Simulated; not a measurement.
## I-43d (COD entry) Si3N4, size series (28 atoms): a reference run and its variants

The cell holds 28 atoms: 12 Si and 16 N. Cell: a = 6.475 Å, b = 6.475 Å, c = 6.475 Å, α = 90.0°, β = 90.0°, γ = 90.0°. It derives from Si3N4 (I-43d, COD entry), repeated 1×1×1. I-43d (COD entry) Si3N4 (cell 6.475, 6.475, 6.475, 90, 90, 90), 1 x 1 x 1 conventional cells; every coordinate displaced by a Gaussian of 0.03 Å.

Geometry: as built.

Reference run: Kohn-Sham DFT, PBE, PAW (set soft_2), plane waves, cutoff 420 eV, k-mesh 4×4×4, fixed occupations.

| Item | Value |
| --- | --- |
| r.m.s. force component | 0.9599 eV/Å |
| pressure | 2.752 GPa |
| gap (highest filled to lowest empty level) | 3.746 eV |
| SCF cycles | 6 |
| time | 29 s on 4 threads of Arm Neoverse V2, shared host |

**Question.** The cell is repeated and solved at Γ. How do error, time and memory go?
- plane waves, 28 atoms (1×1×1)
- support functions, 28 atoms (1×1×1)
- plane waves, 224 atoms (2×2×2)
- support functions, 224 atoms (2×2×2)

Differences are against the typed cell on a 4×4×4 mesh, which samples like Γ on 1792 atoms (r.m.s. force component 0.960 eV/Å, gap 3.75 eV). Every repeated cell is solved at Γ, and forces are averaged over the copies of each atom. Hardware: 4 threads of Arm Neoverse V2, shared host.

| atoms | repeats | basis | Δ force, r.m.s. (meV/Å) | Δ energy (meV/atom) | less plane waves of the same size (meV/atom) | gap (eV) | spread among copies (meV/Å) | SCF cycles | time | host memory (GiB) |
| --- | --- | --- | --- | --- | --- | --- | --- | --- | --- | --- |
| 28 | 1×1×1 | plane waves | 213 | 99.6 | - | 4.31 | - | 7 | 0.7 s | 0.35 |
| 28 | 1×1×1 | support functions | 213 | 97.0 | -2.6 | 4.31 | - | 11 | 19 s | 1.1 |
| 224 | 2×2×2 | plane waves | 2.54 | 0.499 | - | 3.75 | 0 | 7 | 39 s | 3.7 |
| 224 | 2×2×2 | support functions | 2.67 | -2.42 | -2.9 | 3.75 | 0 | 9 | 2.6 min | 6.2 |

Repeating the cell at Γ samples more k-points: in plane waves the energy difference from the dense mesh goes from 99.6 meV/atom at 28 atoms to 0.499 at 224, and the force difference from 213 to 2.5 meV/Å; the gap goes from 4.31 to 3.75 eV. At equal size the support functions lie 2.6 to 2.9 meV/atom below plane waves, likely because their grid holds more waves than 420 eV; no run tests this. At the largest size the support functions' forces differ from the reference by 0.28 % of the r.m.s. force, which holds the difference of sampling between the two as well as that of the basis.

[Hosts, paths, dates, database ids (printed as entryN), source tags and the programs' standing remarks are cut or masked in the printed files.]
